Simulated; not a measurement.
# Preparing MgSc2S4 (Fd-3m) as a host crystal, part 2 of 3

Before any defect goes in: MgSc2S4 (Fd-3m) at rest, and how it screens a charge.

Plane-wave PAW DFT, PBEsol; relaxation of the host's cell and atoms (the session's first sound run).

So far, mean electronic dielectric tensor: step 3 (dielectric tensors of the host) 6.61. The relaxed cell has a = 10.581 Å (conventional setting).

## Step 4: Primitive cell on a dense mesh

A dense mesh gives the host's converged energy, against which the supercell's sampling is tested.

This step: plane-wave PAW DFT, PBEsol; single point of the host's primitive cell on a dense mesh.

Input file dense/input.yaml:

```yaml
crystal:
  lattice:
    - [0.0, 5.2903565413, 5.2903565413]
    - [5.2903565413, 0.0, 5.2903565413]
    - [5.2903565413, 5.2903565413, 0.0]
  atoms:
    - { symbol: Mg, position: [0.0, 0.0, 0.0] }
    - { symbol: Mg, position: [0.25, 0.25, 0.25] }
    - { symbol: Sc, position: [0.625, 0.625, 0.625] }
    - { symbol: Sc, position: [0.625, 0.625, 0.125] }
    - { symbol: Sc, position: [0.625, 0.125, 0.625] }
    - { symbol: Sc, position: [0.125, 0.625, 0.625] }
    - { symbol: S, position: [0.8507516471, 0.3830827843, 0.3830827843] }
    - { symbol: S, position: [0.8669172157, 0.8669172157, 0.8669172157] }
    - { symbol: S, position: [0.3992483529, 0.8669172157, 0.8669172157] }
    - { symbol: S, position: [0.3830827843, 0.3830827843, 0.8507516471] }
    - { symbol: S, position: [0.3830827843, 0.3830827843, 0.3830827843] }
    - { symbol: S, position: [0.8669172157, 0.3992483529, 0.8669172157] }
    - { symbol: S, position: [0.8669172157, 0.8669172157, 0.3992483529] }
    - { symbol: S, position: [0.3830827843, 0.8507516471, 0.3830827843] }
basis:
  ecutwfc: 420
  xc_grid: 2
hamiltonian:
  xc: pbesol
kpoints:
  mp_grid: { grid: [5, 5, 5] }
scf:
  occupations: { method: fermi_dirac, width: 0.01 }
  max_iter: 80
```

Command:

```
$ dft run input.yaml --threads 4 --pin off --max-ram 7536MiB --backend cpu --events-out ev --progress --plain --runs-dir out
```

Numbers of over 12 decimals in the logs are rounded to 6 here.

Log:

```text
[...]
Crystal: 14 atoms, lattice volume = 296.132 Å³
Basis set: ecut = 420 eV, 5817 PW (Γ), exchange–correlation on 108×108×108 points (8 copies of the dense FFT grid, shifted against one another)
Bands: 70, of which v1, the nominal top of the filled ones, is band 56 counted from 1 (55 counted from 0)
Symmetry: 48 space group operations
[...]
k-points: 10 of 125
[...]
SCF iter   1: F=—  HF=-19374.313230 eV  |F-HF|=—  |Δ(HF+E_count)|=         —  Δρ=4.55e-3  dr2=1.05e-1  ethr=1.77e-3  ⟨swp⟩=6.2  Hψ=2703  notcnv=0  defer=13
[...]
SCF iter   7: F=-19374.283702 eV  HF=-19374.283702 eV  |F-HF|=3.38e-8  |Δ(HF+E_count)|=   5.16e-7  Δρ=2.86e-6  dr2=3.67e-8  ethr=2.64e-10  ⟨swp⟩=3.0  Hψ=1437  notcnv=0
SCF 1 converged in 7 iterations: F = -19374.283702 eV  dr2 = 3.67e-8
[...]
SCF converged after 7 iterations
Free energy (F): -19374.283702 eV
[...]
Internal energy: -19374.283702 eV  (E = F + TS)
E sigma→0 (E₀):  -19374.283702 eV
Fermi energy:    6.663962 eV
[...]
```

Wall time 2.9 s (4 threads of Arm Neoverse V1, shared host); peak memory 0.91 GiB.

## Step 5: Self-consistent run

This step: plane-wave PAW DFT, PBEsol; single point of the defect-free supercell, a test of its k-points.

System of this step: MgSc2S4 (Fd-3m). The cell holds 56 atoms: 8 Mg, 16 Sc and 32 S. Cell: a = 10.581 Å, b = 10.581 Å, c = 10.581 Å, α = 90.0°, β = 90.0°, γ = 90.0°.

Input file pristine.sampling/input.yaml:

```yaml
crystal:
  lattice:
    - [10.5807130825, 0.0, 0.0]
    - [0.0, 10.5807130825, 0.0]
    - [0.0, 0.0, 10.5807130825]
  atoms:
    - { symbol: Mg, position: [0.0, 0.0, 0.0] }
    - { symbol: Mg, position: [0.0, 0.5, 0.5] }
    - { symbol: Mg, position: [0.5, 0.0, 0.5] }
    - { symbol: Mg, position: [0.5, 0.5, 0.0] }
    - { symbol: Mg, position: [0.25, 0.25, 0.25] }
    - { symbol: Mg, position: [0.25, 0.75, 0.75] }
    - { symbol: Mg, position: [0.75, 0.25, 0.75] }
    - { symbol: Mg, position: [0.75, 0.75, 0.25] }
    - { symbol: Sc, position: [0.125, 0.125, 0.625] }
    - { symbol: Sc, position: [0.125, 0.625, 0.125] }
    - { symbol: Sc, position: [0.625, 0.125, 0.125] }
    - { symbol: Sc, position: [0.625, 0.625, 0.625] }
    - { symbol: Sc, position: [0.375, 0.375, 0.625] }
    - { symbol: Sc, position: [0.375, 0.875, 0.125] }
    - { symbol: Sc, position: [0.875, 0.375, 0.125] }
    - { symbol: Sc, position: [0.875, 0.875, 0.625] }
    - { symbol: Sc, position: [0.375, 0.125, 0.875] }
    - { symbol: Sc, position: [0.375, 0.625, 0.375] }
    - { symbol: Sc, position: [0.875, 0.125, 0.375] }
    - { symbol: Sc, position: [0.875, 0.625, 0.875] }
    - { symbol: Sc, position: [0.125, 0.375, 0.875] }
    - { symbol: Sc, position: [0.125, 0.875, 0.375] }
    - { symbol: Sc, position: [0.625, 0.375, 0.375] }
    - { symbol: Sc, position: [0.625, 0.875, 0.875] }
    - { symbol: S, position: [0.3830827843, 0.1169172157, 0.1169172157] }
    - { symbol: S, position: [0.3830827843, 0.6169172157, 0.6169172157] }
    - { symbol: S, position: [0.8830827843, 0.1169172157, 0.6169172157] }
    - { symbol: S, position: [0.8830827843, 0.6169172157, 0.1169172157] }
    - { symbol: S, position: [0.3669172157, 0.3669172157, 0.8669172157] }
    - { symbol: S, position: [0.3669172157, 0.8669172157, 0.3669172157] }
    - { symbol: S, position: [0.8669172157, 0.3669172157, 0.3669172157] }
    - { symbol: S, position: [0.8669172157, 0.8669172157, 0.8669172157] }
    - { symbol: S, position: [0.3669172157, 0.1330827843, 0.6330827843] }
    - { symbol: S, position: [0.3669172157, 0.6330827843, 0.1330827843] }
    - { symbol: S, position: [0.8669172157, 0.1330827843, 0.1330827843] }
    - { symbol: S, position: [0.8669172157, 0.6330827843, 0.6330827843] }
    - { symbol: S, position: [0.1169172157, 0.1169172157, 0.3830827843] }
    - { symbol: S, position: [0.1169172157, 0.6169172157, 0.8830827843] }
    - { symbol: S, position: [0.6169172157, 0.1169172157, 0.8830827843] }
    - { symbol: S, position: [0.6169172157, 0.6169172157, 0.3830827843] }
    - { symbol: S, position: [0.3830827843, 0.3830827843, 0.3830827843] }
    - { symbol: S, position: [0.3830827843, 0.8830827843, 0.8830827843] }
    - { symbol: S, position: [0.8830827843, 0.3830827843, 0.8830827843] }
    - { symbol: S, position: [0.8830827843, 0.8830827843, 0.3830827843] }
    - { symbol: S, position: [0.1330827843, 0.3669172157, 0.6330827843] }
    - { symbol: S, position: [0.1330827843, 0.8669172157, 0.1330827843] }
    - { symbol: S, position: [0.6330827843, 0.3669172157, 0.1330827843] }
    - { symbol: S, position: [0.6330827843, 0.8669172157, 0.6330827843] }
    - { symbol: S, position: [0.1330827843, 0.1330827843, 0.8669172157] }
    - { symbol: S, position: [0.1330827843, 0.6330827843, 0.3669172157] }
    - { symbol: S, position: [0.6330827843, 0.1330827843, 0.3669172157] }
    - { symbol: S, position: [0.6330827843, 0.6330827843, 0.8669172157] }
    - { symbol: S, position: [0.1169172157, 0.3830827843, 0.1169172157] }
    - { symbol: S, position: [0.1169172157, 0.8830827843, 0.6169172157] }
    - { symbol: S, position: [0.6169172157, 0.3830827843, 0.6169172157] }
    - { symbol: S, position: [0.6169172157, 0.8830827843, 0.1169172157] }
basis:
  ecutwfc: 420
  xc_grid: 2
hamiltonian:
  xc: pbesol
kpoints:
  mp_grid: { grid: [1, 1, 1], shift: [0.25, 0.25, 0.25] }
scf:
  occupations: { method: fermi_dirac, width: 0.01 }
  max_iter: 80
```

Log:

```text
[...]
Crystal: 56 atoms, lattice volume = 1184.527 Å³
Basis set: ecut = 420 eV, 23031 PW (Γ), exchange–correlation on 144×144×144 points (8 copies of the dense FFT grid, shifted against one another)
Bands: 280, of which v1, the nominal top of the filled ones, is band 224 counted from 1 (223 counted from 0)
Symmetry: 48 space group operations
k-points: 1
[...]
SCF iter   1: F=—  HF=-77497.244290 eV  |F-HF|=—  |Δ(HF+E_count)|=         —  Δρ=4.61e-3  dr2=4.27e-1  ethr=1.77e-3  ⟨swp⟩=6.0  Hψ=1126  notcnv=0  defer=8
[...]
SCF iter   7: F=-77497.129388 eV  HF=-77497.129388 eV  |F-HF|=3.61e-7  |Δ(HF+E_count)|=   2.59e-6  Δρ=6.53e-6  dr2=8.76e-7  ethr=2.23e-10  ⟨swp⟩=1.0  Hψ=698  notcnv=0
SCF 1 converged in 7 iterations: F = -77497.129388 eV  dr2 = 8.76e-7
[...]
SCF converged after 7 iterations
Free energy (F): -77497.129388 eV
[...]
Internal energy: -77497.129388 eV  (E = F + TS)
E sigma→0 (E₀):  -77497.129388 eV
Fermi energy:    6.787077 eV
[...]
```

Run time: 6.4 s. Hardware: 4 threads; peak memory 1.9 GiB.

This step gave:

```
energy over dense mesh : 9.68e-5 eV/atom
```

## Step 6: Defect free supercell relaxed from its symmetric sites

This cell, the one that will hold the defects, is built from the relaxed host. Its coarser k-points can move the atoms a little, so it is relaxed from the symmetric sites, as the reference for the test of stability.

This step: plane-wave PAW DFT, PBEsol; relaxation of the defect-free supercell from its symmetric sites.

pristine.symmetric/input.yaml, as its differences from pristine.sampling/input.yaml of step 5:

```diff
@@ -72 +72,12 @@
   max_iter: 80
+output:
+  forces: true
+relax:
+  f_tol: 0.01
+  max_steps: 60
+  escape_saddle: false
+checkpoint:
+  write: "../pristine.symmetric.run"
+  compress: false
+  write_wavefunctions: false
+  write_every: 100000
```

Log:

```text
[...]
Crystal: 56 atoms, lattice volume = 1184.527 Å³
Basis set: ecut = 420 eV, 23031 PW (Γ), exchange–correlation on 144×144×144 points (8 copies of the dense FFT grid, shifted against one another)
Bands: 280, of which v1, the nominal top of the filled ones, is band 224 counted from 1 (223 counted from 0)
Symmetry: 48 space group operations
k-points: 1
[...]
SCF iter   1: F=—  HF=-77497.244290 eV  |F-HF|=—  |Δ(HF+E_count)|=         —  Δρ=4.61e-3  dr2=4.27e-1  ethr=1.77e-3  ⟨swp⟩=6.0  Hψ=1126  notcnv=0  defer=8
[...]
SCF iter   7: F=-77497.129388 eV  HF=-77497.129388 eV  |F-HF|=4.77e-7  |Δ(HF+E_count)|=   2.53e-6  Δρ=6.42e-6  dr2=8.32e-7  ethr=5.58e-10  ⟨swp⟩=2.0  Hψ=925  notcnv=0
SCF 1 converged in 7 iterations: F = -77497.129388 eV  dr2 = 8.32e-7
[...]
relax step   1: F+E_penalty+E_count = -77497.12938809 eV  Δ(F+E_penalty+E_count) = +0.000e0 eV  max|allowed force component| = 5.910e-3 eV/Å  Δτ_max = 0.0000 Å  (7 SCF iters, dr2 threshold 2.50e-6 eV, accepted)
[...]
SCF iter   3: F=-77497.129388 eV  HF=-77497.129388 eV  |F-HF|=3.79e-8  |Δ(HF+E_count)|=   3.68e-7  Δρ=2.24e-6  dr2=9.54e-8  ethr=2.23e-11  ⟨swp⟩=3.0  Hψ=794  notcnv=0
SCF 2 converged in 3 iterations: F = -77497.129388 eV  dr2 = 9.54e-8
relax step   2: F+E_penalty+E_count = -77497.12938837 eV  Δ(F+E_penalty+E_count) = -2.821e-7 eV  max|allowed force component| = 5.897e-3 eV/Å  Δτ_max = 0.0000 Å  (3 SCF iters, accepted)
SCF converged after 3 iterations
Free energy (F): -77497.129388 eV
[...]
Internal energy: -77497.129388 eV  (E = F + TS)
E sigma→0 (E₀):  -77497.129388 eV
Fermi energy:    6.787060 eV
[...]
--- Forces (eV/Å), atoms counted from 1 ---
  atom   1  Mg     0.00288040     0.00288040     0.00288040
  atom   2  Mg     0.00288040     0.00288040     0.00288040
  atom   3  Mg     0.00288040     0.00288040     0.00288040
  atom   4  Mg     0.00288040     0.00288040     0.00288040
  atom   5  Mg    -0.00288040    -0.00288040    -0.00288040
  atom   6  Mg    -0.00288040    -0.00288040    -0.00288040
  atom   7  Mg    -0.00288040    -0.00288040    -0.00288040
  atom   8  Mg    -0.00288040    -0.00288040    -0.00288040
  atom   9  Sc    -0.00000000     0.00000000     0.00000000
  atom  10  Sc    -0.00000000    -0.00000000     0.00000000
  atom  11  Sc     0.00000000    -0.00000000     0.00000000
  atom  12  Sc     0.00000000     0.00000000     0.00000000
  atom  13  Sc    -0.00000000     0.00000000     0.00000000
  atom  14  Sc     0.00000000    -0.00000000     0.00000000
  atom  15  Sc     0.00000000     0.00000000     0.00000000
  atom  16  Sc     0.00000000    -0.00000000     0.00000000
  atom  17  Sc    -0.00000000     0.00000000    -0.00000000
  atom  18  Sc     0.00000000     0.00000000     0.00000000
  atom  19  Sc    -0.00000000     0.00000000    -0.00000000
  atom  20  Sc     0.00000000    -0.00000000     0.00000000
  atom  21  Sc    -0.00000000     0.00000000    -0.00000000
  atom  22  Sc     0.00000000    -0.00000000     0.00000000
  atom  23  Sc     0.00000000    -0.00000000     0.00000000
  atom  24  Sc     0.00000000     0.00000000     0.00000000
  atom  25  S     -0.00589729    -0.00023674    -0.00023674
  atom  26  S     -0.00589729    -0.00023674    -0.00023674
  atom  27  S     -0.00589729    -0.00023674    -0.00023674
  atom  28  S     -0.00589729    -0.00023674    -0.00023674
  atom  29  S     -0.00588488    -0.00588488    -0.00588488
  atom  30  S     -0.00588488    -0.00588488    -0.00588488
  atom  31  S     -0.00588488    -0.00588488    -0.00588488
  atom  32  S     -0.00588488    -0.00588488    -0.00588488
  atom  33  S      0.00589729     0.00023674     0.00023674
  atom  34  S      0.00589729     0.00023674     0.00023674
  atom  35  S      0.00589729     0.00023674     0.00023674
  atom  36  S      0.00589729     0.00023674     0.00023674
  atom  37  S     -0.00023674    -0.00023674    -0.00589729
  atom  38  S     -0.00023674    -0.00023674    -0.00589729
  atom  39  S     -0.00023674    -0.00023674    -0.00589729
  atom  40  S     -0.00023674    -0.00023674    -0.00589729
[...]
atom  45  S      0.00023674     0.00589729     0.00023674
  atom  46  S      0.00023674     0.00589729     0.00023674
  atom  47  S      0.00023674     0.00589729     0.00023674
  atom  48  S      0.00023674     0.00589729     0.00023674
  atom  49  S      0.00023674     0.00023674     0.00589729
  atom  50  S      0.00023674     0.00023674     0.00589729
  atom  51  S      0.00023674     0.00023674     0.00589729
  atom  52  S      0.00023674     0.00023674     0.00589729
  atom  53  S     -0.00023674    -0.00589729    -0.00023674
  atom  54  S     -0.00023674    -0.00589729    -0.00023674
  atom  55  S     -0.00023674    -0.00589729    -0.00023674
  atom  56  S     -0.00023674    -0.00589729    -0.00023674
  max |Σ_I F_I| component: 2.26e-17 eV/Å
--- Relaxed structure (2 steps of the walk, 2 accepted, 0 SCFs on fresh bases) ---
  F+E_penalty+E_count = -77497.12938837 eV   max|allowed force component| = 5.897e-3 eV/Å
  atoms:
    - { symbol: Mg, position: [0.0, 0.0, 0.0] }
    - { symbol: Mg, position: [0.0, 0.500000, 0.500000] }
    - { symbol: Mg, position: [0.500000, 0.0, 0.500000] }
    - { symbol: Mg, position: [0.500000, 0.500000, 0.0] }
    - { symbol: Mg, position: [0.250000, 0.250000, 0.250000] }
    - { symbol: Mg, position: [0.250000, 0.750000, 0.750000] }
    - { symbol: Mg, position: [0.750000, 0.250000, 0.750000] }
    - { symbol: Mg, position: [0.750000, 0.750000, 0.250000] }
    - { symbol: Sc, position: [0.125000, 0.125000, 0.625] }
    - { symbol: Sc, position: [0.125000, 0.625, 0.125000] }
    - { symbol: Sc, position: [0.625, 0.125000, 0.125000] }
    - { symbol: Sc, position: [0.625, 0.625, 0.625] }
    - { symbol: Sc, position: [0.375000, 0.375000, 0.625] }
    - { symbol: Sc, position: [0.375000, 0.875000, 0.125000] }
    - { symbol: Sc, position: [0.875000, 0.375000, 0.125000] }
    - { symbol: Sc, position: [0.875000, 0.875000, 0.625] }
    - { symbol: Sc, position: [0.375000, 0.125000, 0.875000] }
    - { symbol: Sc, position: [0.375000, 0.625, 0.375000] }
    - { symbol: Sc, position: [0.875000, 0.125000, 0.375000] }
    - { symbol: Sc, position: [0.875000, 0.625, 0.875000] }
    - { symbol: Sc, position: [0.125000, 0.375000, 0.875000] }
    - { symbol: Sc, position: [0.125000, 0.875000, 0.375000] }
    - { symbol: Sc, position: [0.625, 0.375000, 0.375000] }
    - { symbol: Sc, position: [0.625, 0.875000, 0.875000] }
    - { symbol: S, position: [0.383083, 0.116917, 0.116917] }
    - { symbol: S, position: [0.383083, 0.616917, 0.616917] }
    - { symbol: S, position: [0.8830827843, 0.116917, 0.616917] }
    - { symbol: S, position: [0.8830827843, 0.616917, 0.116917] }
    - { symbol: S, position: [0.366917, 0.366917, 0.866917] }
    - { symbol: S, position: [0.366917, 0.866917, 0.366917] }
    - { symbol: S, position: [0.866917, 0.366917, 0.366917] }
    - { symbol: S, position: [0.866917, 0.866917, 0.866917] }
    - { symbol: S, position: [0.366917, 0.133083, 0.633083] }
    - { symbol: S, position: [0.366917, 0.633083, 0.133083] }
    - { symbol: S, position: [0.866917, 0.133083, 0.133083] }
    - { symbol: S, position: [0.866917, 0.633083, 0.633083] }
    - { symbol: S, position: [0.116917, 0.116917, 0.383083] }
    - { symbol: S, position: [0.116917, 0.616917, 0.8830827843] }
    - { symbol: S, position: [0.616917, 0.116917, 0.8830827843] }
    - { symbol: S, position: [0.616917, 0.616917, 0.383083] }
    - { symbol: S, position: [0.383083, 0.383083, 0.383083] }
    - { symbol: S, position: [0.383083, 0.8830827843, 0.8830827843] }
    - { symbol: S, position: [0.8830827843, 0.383083, 0.8830827843] }
    - { symbol: S, position: [0.8830827843, 0.8830827843, 0.383083] }
    - { symbol: S, position: [0.133083, 0.366917, 0.633083] }
    - { symbol: S, position: [0.133083, 0.866917, 0.133083] }
    - { symbol: S, position: [0.633083, 0.366917, 0.133083] }
    - { symbol: S, position: [0.633083, 0.866917, 0.633083] }
    - { symbol: S, position: [0.133083, 0.133083, 0.866917] }
    - { symbol: S, position: [0.133083, 0.633083, 0.366917] }
    - { symbol: S, position: [0.633083, 0.133083, 0.366917] }
    - { symbol: S, position: [0.633083, 0.633083, 0.866917] }
    - { symbol: S, position: [0.116917, 0.383083, 0.116917] }
    - { symbol: S, position: [0.116917, 0.8830827843, 0.616917] }
    - { symbol: S, position: [0.616917, 0.383083, 0.616917] }
    - { symbol: S, position: [0.616917, 0.8830827843, 0.116917] }
```

Elapsed: 11 s, on 4 threads; peak memory 2 GiB.

No atom moved by 0.005 Å in the relaxation.

(Continued in part 3 of 3.)

[Logs are printed without paths, hosts, clocks, repeated set-up lines and the standing remarks that a program may print on its own settings, such as how far it seeks lower states.]

[Hosts, paths, dates, database ids (printed as entryN), source tags and the programs' standing remarks are cut or masked in the printed files.]

[Runs of the host that timed out are not shown.]

[For some hosts the program warned that the k-mesh of the response run may be too coarse for force constants and the static dielectric constant; such warnings are not always shown.]
